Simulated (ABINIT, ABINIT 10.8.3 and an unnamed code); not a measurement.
# Do two plane-wave codes agree on LiTaO3 (R3c)?

Wanted: a cross-check of GW on LiTaO3 (R3c) between programs and kinds of potentials.

Calculated with ABINIT 10.8.3 and the unnamed code; LDA and many-body steps on it, plane waves.

Report form: the programs' logs are mostly left out.

**1. Starting point**

It takes space group R3c (No. 161, trigonal). Conventional cell: a = 5.154 Å, b = 5.154 Å, c = 13.783 Å, α = 90.00°, β = 90.00°, γ = 120.00°. Nearest to Li lie 6 O at 2.04 to 2.31 Å. Ta has 6 O at 1.91 to 2.07 Å nearest. O has 2 Ta at 1.91 to 2.07 Å and 2 Li at 2.04 to 2.31 Å nearest. Farther neighbours and most contacts between anions are not listed.

The cell and positions come from the Crystallography Open Database and are kept as given unless a step says otherwise. Spin-orbit coupling is left out unless a step names it.

**2. Empty states on the mesh, 4×4×4 mesh, 569 bands**

This step: ABINIT 10.8.3; DFT, LDA, plane waves, norm-conserving pseudopotentials.

The sums over transitions need many empty states on a uniform mesh; this step solves for them.

The input, run.abi:

```
acell 3*1.0 Angstrom
rprim 
  2.576999999999 1.487831643701 4.594333333300
  -2.576999999999 1.487831643701 4.594333333300
  -0.000000000000 -2.975663287402 4.594333333300
ntypat 3
znucl 3 73 8
natom 10
typat 1 1 2 2 3 3 3 3 3 3
xred 
  0.280800000000 0.280800000000 0.280800000000
  0.780800000000 0.780800000000 0.780800000000
  0.000900000000 0.000900000000 0.000900000000
  0.500900000000 0.500900000000 0.500900000000
  0.119270000000 0.363700000000 0.726430000000
  0.726430000000 0.119270000000 0.363700000000
  0.363700000000 0.726430000000 0.119270000000
  0.226430000000 0.863700000000 0.619270000000
  0.863700000000 0.619270000000 0.226430000000
  0.619270000000 0.226430000000 0.863700000000
pp_dirpath "pseudos"
pseudos "Li.upf, Ta.upf, O.upf"
ecut 36
ngkpt 4 4 4
nshiftk 1
shiftk 0 0 0
kptopt 1
chksymbreak 0
iscf -2
irdden 1
istwfk *1
nband 569
nbdbuf 50
tolwfr 1e-09
nstep 60
prtvol 0
indata_prefix "in"
outdata_prefix "out"
tmpdata_prefix "tmp"
```

Started as:

```bash
$ OMP_NUM_THREADS=1 mpirun -n 13 abinit run.abi > log
```

Numbers from this step:

| Property | Result |
| --- | --- |
| gap | 3.817 eV |
| k of the valence top | 0, 0, 0 |
| k of the conduction bottom | 0, 0, 0 |
| least direct gap | 3.817 eV |
| k points computed | 13 |
| lowest point of the top converged band, above the valence top | 149.0610 eV |

On this mesh the gap is 3.817 eV.

The density comes from a self-consistent run that is not shown.

**3. Screening, 4×4×4 mesh, 232 bands, screening to 141.5 eV**

The RPA dielectric matrix is built and inverted for each q.

This step: RPA screening on LDA, plane waves, norm-conserving pseudopotentials.

run.abi: that of step 2 with these lines changed.

```diff
@@ -28,10 +28,11 @@
 chksymbreak 0
-iscf -2
-irdden 1
 istwfk *1
-nband 569
-nbdbuf 50
-tolwfr 1e-09
-nstep 60
-prtvol 0
+occopt 1
+irdwfk 1
+optdriver 3
+nband 232
+ecuteps 5.2
+inclvkb 2
+awtr 1
+symchi 1
 indata_prefix "in"
```

Started as:

```bash
$ OMP_NUM_THREADS=1 mpirun -n 16 abinit run.abi > log
```

This step gave:

```
ε∞ with local fields, on this mesh, along the program's q direction : 4.919
the same without local fields                                       : 5.345
plasma frequency                                                    : 29.78 eV
plane waves in the screening matrix                                 : 405
```

Local fields lower ε∞ by 8 %.

**4. ABINIT, norm-conserving, Godby-Needs plasmon pole**

The self-energy is evaluated for the states that the input lists, and the levels follow from it, in one-shot runs by the linearised quasiparticle equation.

This step: G0W0 on LDA, plane waves, norm-conserving pseudopotentials.

run.abi: that of step 3 with these lines changed.

```diff
@@ -31,8 +31,15 @@
 irdwfk 1
-optdriver 3
+optdriver 4
 nband 232
+gwcalctyp 0
+ecutsigx 36
+symsigma 1
+nkptgw 1
+kptgw 
+  0.0000000000 0.0000000000 0.0000000000
+bdgw 
+  33 36
 ecuteps 5.2
-inclvkb 2
-awtr 1
-symchi 1
+irdscr 1
+ppmodel 1
 indata_prefix "in"
```

Numbers from this step:

```
G0W0 gap on the points computed              : 5.720 eV
starting gap on the mesh                     : 3.817 eV
k of the valence top                         : 0, 0, 0
k of the conduction bottom                   : 0, 0, 0
Z at the valence top                         : 0.779
Z at the conduction bottom                   : 0.828
least direct G0W0 gap on the computed points : 5.720 eV
```

The gap on the mesh goes from 3.82 eV to 5.72 eV, a correction of +1.90 eV.

**5. Screening, 4×4×4 mesh, 232 bands, screening to 141.5 eV**

This step: RPA screening on LDA, plane waves, norm-conserving pseudopotentials.

run.abi: that of step 4 with these lines changed.

```diff
@@ -31,15 +31,14 @@
 irdwfk 1
-optdriver 4
+optdriver 3
 nband 232
-gwcalctyp 0
-ecutsigx 36
-symsigma 1
-nkptgw 1
-kptgw 
-  0.0000000000 0.0000000000 0.0000000000
-bdgw 
-  33 36
 ecuteps 5.2
-irdscr 1
-ppmodel 1
+inclvkb 2
+awtr 1
+symchi 1
+gwcalctyp 2
+nfreqre 16
+freqremax 40 eV
+nfreqim 8
+spmeth 1
+nomegasf 120
 indata_prefix "in"
```

This step gave:

```yaml
eps_infinity_with_local_fields_on_this_mesh_along_the_program_s_q_direction: 4.969
the_same_without_local_fields: 5.403
plasma_frequency: 29.78 eV
plane_waves_in_the_screening_matrix: 405
```

**6. ABINIT, norm-conserving, contour deformation**

This step: G0W0 on LDA, plane waves, norm-conserving pseudopotentials.

run.abi: that of step 5 with these lines changed.

```diff
@@ -31,14 +31,15 @@
 irdwfk 1
-optdriver 3
+optdriver 4
 nband 232
+gwcalctyp 2
+ecutsigx 36
+symsigma 1
+nkptgw 1
+kptgw 
+  0.0000000000 0.0000000000 0.0000000000
+bdgw 
+  33 36
 ecuteps 5.2
-inclvkb 2
-awtr 1
-symchi 1
-gwcalctyp 2
-nfreqre 16
-freqremax 40 eV
-nfreqim 8
-spmeth 1
-nomegasf 120
+irdscr 1
+gwmem 01
 indata_prefix "in"
```

This step gave:

```yaml
g0w0_gap_on_the_points_computed: 5.696 eV
starting_gap_on_the_mesh: 3.817 eV
k_of_the_valence_top: 0, 0, 0
k_of_the_conduction_bottom: 0, 0, 0
z_at_the_valence_top: 0.743
z_at_the_conduction_bottom: 0.794
least_direct_g0w0_gap_on_the_computed_points: 5.696 eV
```

Against G0W0 in ABINIT (4×4×4 mesh, 232 bands, screening to 141.5 eV, Godby-Needs plasmon pole), the gap moves by −0.024 eV.

**7. The unnamed code, norm-conserving, Godby-Needs plasmon pole**

This step: unnamed code; G0W0 on LDA, plane waves, norm-conserving pseudopotentials.

Now the one-shot GW correction: screening in the RPA, then the self-energy of the levels asked for.

The input, input.yaml:

```yaml
crystal:
  lattice:
    - [2.577, 1.4878316437, 4.5943333333]
    - [-2.577, 1.4878316437, 4.5943333333]
    - [0.0, -2.9756632874, 4.5943333333]
  atoms:
    - { symbol: Li, position: [0.2808, 0.2808, 0.2808] }
    - { symbol: Li, position: [0.7808, 0.7808, 0.7808] }
    - { symbol: Ta, position: [0.0009, 0.0009, 0.0009] }
    - { symbol: Ta, position: [0.5009, 0.5009, 0.5009] }
    - { symbol: O, position: [0.11927, 0.3637, 0.72643] }
    - { symbol: O, position: [0.72643, 0.11927, 0.3637] }
    - { symbol: O, position: [0.3637, 0.72643, 0.11927] }
    - { symbol: O, position: [0.22643, 0.8637, 0.61927] }
    - { symbol: O, position: [0.8637, 0.61927, 0.22643] }
    - { symbol: O, position: [0.61927, 0.22643, 0.8637] }
kpoints:
  mp_grid: { grid: [4, 4, 4] }
hamiltonian:
  xc: lda
  pseudopotentials: { kind: nc, accuracy: standard }
scf:
  occupations: { method: fixed }
gw:
  n_empty_bands: 198
  ecut_chi: 141.5
  qp_bands: [v2, c2]
  qp_kpoints: [[0.0, 0.0, 0.0]]
  screening: { model: godby_needs }
  pair_densities: pseudo
  plasmon_pole_fit_frequency: 29.7845
basis:
  ecutwfc: 979.61
```

Started as:

```bash
$ dft run input.yaml --threads 16 --pin off --max-ram 29491MiB --backend cpu --events-out ev --progress --plain --runs-dir out
```

Wall time 40 s (16 threads); peak memory 5.4 GiB; 9.8 min of CPU time.

This step gave:

- G0W0 gap on the points computed: 5.734 eV
- starting gap on the mesh: 3.817 eV
- Z at the valence top: 0.7787
- Z at the conduction bottom: 0.8257
- k of the valence top: 0, 0, 0
- k of the conduction bottom: 0, 0, 0
- gap by the linearised equation: 5.743 eV

Against G0W0 in ABINIT (4×4×4 mesh, 232 bands, screening to 141.5 eV, Godby-Needs plasmon pole), the gap moves by +0.014 eV.

**8. The unnamed code, PAW, contour deformation**

This step: G0W0 on LDA, plane waves, PAW.

input.yaml: that of step 7 with these lines changed.

```diff
@@ -20,3 +20,2 @@
   xc: lda
-  pseudopotentials: { kind: nc, accuracy: standard }
 scf:
@@ -28,6 +27,2 @@
   qp_kpoints: [[0.0, 0.0, 0.0]]
-  screening: { model: godby_needs }
-  pair_densities: pseudo
-  plasmon_pole_fit_frequency: 29.7845
-basis:
-  ecutwfc: 979.61
+  screening: { model: contour_deformation }
```

Wall time 44 s (16 threads); peak memory 2.7 GiB; 10 min of CPU time.

This step gave:

```
G0W0 gap on the points computed : 5.503 eV
starting gap on the mesh        : 3.795 eV
Z at the valence top            : 0.7436
Z at the conduction bottom      : 0.7968
k of the valence top            : 0, 0, 0
k of the conduction bottom      : 0, 0, 0
gap by the linearised equation  : 5.529 eV
```

Against G0W0 in ABINIT (4×4×4 mesh, 232 bands, screening to 141.5 eV, contour deformation), the gap moves by −0.193 eV.

**9. The unnamed code, norm-conserving, contour deformation**

This step: G0W0 on LDA, plane waves, norm-conserving pseudopotentials.

input.yaml: that of step 8 with these lines changed.

```diff
@@ -20,2 +20,3 @@
   xc: lda
+  pseudopotentials: { kind: nc, accuracy: standard }
 scf:
@@ -28 +29,4 @@
   screening: { model: contour_deformation }
+  pair_densities: pseudo
+basis:
+  ecutwfc: 979.61
```

It took 58 s on 16 threads; peak memory 5.3 GiB; 14 min of CPU time.

Numbers from this step:

```yaml
g0w0_gap_on_the_points_computed: 5.705 eV
starting_gap_on_the_mesh: 3.817 eV
k_of_the_valence_top: 0, 0, 0
k_of_the_conduction_bottom: 0, 0, 0
gap_by_the_linearised_equation: 5.732 eV
```

Against G0W0 in ABINIT (4×4×4 mesh, 232 bands, screening to 141.5 eV, contour deformation), the gap moves by +0.009 eV.

**10. The runs together**

Times are wall times on the hardware named with each run, good to a factor of about two.

| run | mesh | bands | screening cutoff (eV) | DFT gap (eV) | gap on the mesh (eV) | direct (eV) | ε∞ used | time |
| --- | --- | --- | --- | --- | --- | --- | --- | --- |
| ABINIT, norm-conserving, Godby-Needs plasmon pole | 4×4×4 | 232 | 141.5 | 3.817 | 5.720 | 5.720 | 4.92 | - |
| ABINIT, norm-conserving, contour deformation | 4×4×4 | 232 | 141.5 | 3.817 | 5.696 | 5.696 | 4.97 | - |
| unnamed code, norm-conserving, Godby-Needs plasmon pole | 4×4×4 | 232 | 141.5 | 3.817 | 5.734 | - | 4.90 | 40 s |
| unnamed code, PAW, contour deformation | 4×4×4 | 232 | 141.5 | 3.795 | 5.503 | - | 4.95 | 44 s |
| unnamed code, norm-conserving, contour deformation | 4×4×4 | 232 | 141.5 | 3.817 | 5.705 | - | 4.90 | 58 s |

**11. Outcome**

| Property | Result |
| --- | --- |
| ABINIT, norm-conserving, Godby-Needs plasmon pole | 5.720 eV |
| ABINIT, norm-conserving, contour deformation | 5.696 eV |
| unnamed code, norm-conserving, Godby-Needs plasmon pole | 5.734 eV |
| unnamed code, PAW, contour deformation | 5.503 eV |
| unnamed code, norm-conserving, contour deformation | 5.705 eV |
| known limits | not at the basis limit; no spin-orbit coupling |

In words: unnamed code, norm-conserving, Godby-Needs plasmon pole lies +0.014 eV from ABINIT, norm-conserving, Godby-Needs plasmon pole; the starts differ by −0.0003 eV and the shifts by +0.014 eV. The unnamed code solves the quasiparticle equation for its root while ABINIT linearises it; linearised, the unnamed code gives 5.743 eV, +0.023 eV from ABINIT. The unnamed code, PAW, contour deformation lies −0.193 eV from ABINIT, norm-conserving, contour deformation; the starts differ by −0.022 eV and the shifts by −0.171 eV. The unnamed code solves the quasiparticle equation for its root while ABINIT linearises it; linearised, the unnamed code gives 5.529 eV, −0.167 eV from ABINIT. The unnamed code, norm-conserving, contour deformation lies +0.009 eV from ABINIT, norm-conserving, contour deformation; the starts differ by −0.0003 eV and the shifts by +0.010 eV. The unnamed code solves the quasiparticle equation for its root while ABINIT linearises it; linearised, the unnamed code gives 5.732 eV, +0.036 eV from ABINIT. Rows with PAW differ in potentials and in the treatment of core-valence exchange; only pairs with norm-conserving files and the same frequency model test the programs themselves. The unnamed code builds its density on the GW mesh itself and its time holds the whole chain; ABINIT read a density from a denser mesh. Bands and cutoff are finite, so the gap is not at the basis limit. The miss can reach some tenths of an eV and take either sign; the mesh is an error of its own. In the G0W0 runs levels were corrected at 1 k point alone, so a gap called «on the mesh» is the least over those, and an edge elsewhere would be missed. The many-body steps are scalar-relativistic: spin-orbit coupling is not in them.

[Paths, hosts, dates, memory and timing lines, banners, echoed tables and standing remarks are left out of the program output.]

[Logs are printed without paths, hosts, clocks, repeated set-up lines and the standing remarks that a program may print on its own settings, such as how far it seeks lower states.]

[Runs of the session that timed out or met a known fault of the program may be left out.]

[Hosts, paths, dates, database ids (printed as entryN), source tags and the programs' standing remarks are cut or masked in the printed files.]

[G0W0 gaps are taken among the corrected bands and points alone; a level outside them can change the order at an edge.]

[Where the unnamed code stands beside ABINIT at settings called matched, ABINIT's density can come from a denser mesh and the files from another edition; pairs whose starting gaps differed by over 0.03 eV were left out, so agreement reads better than it is.]
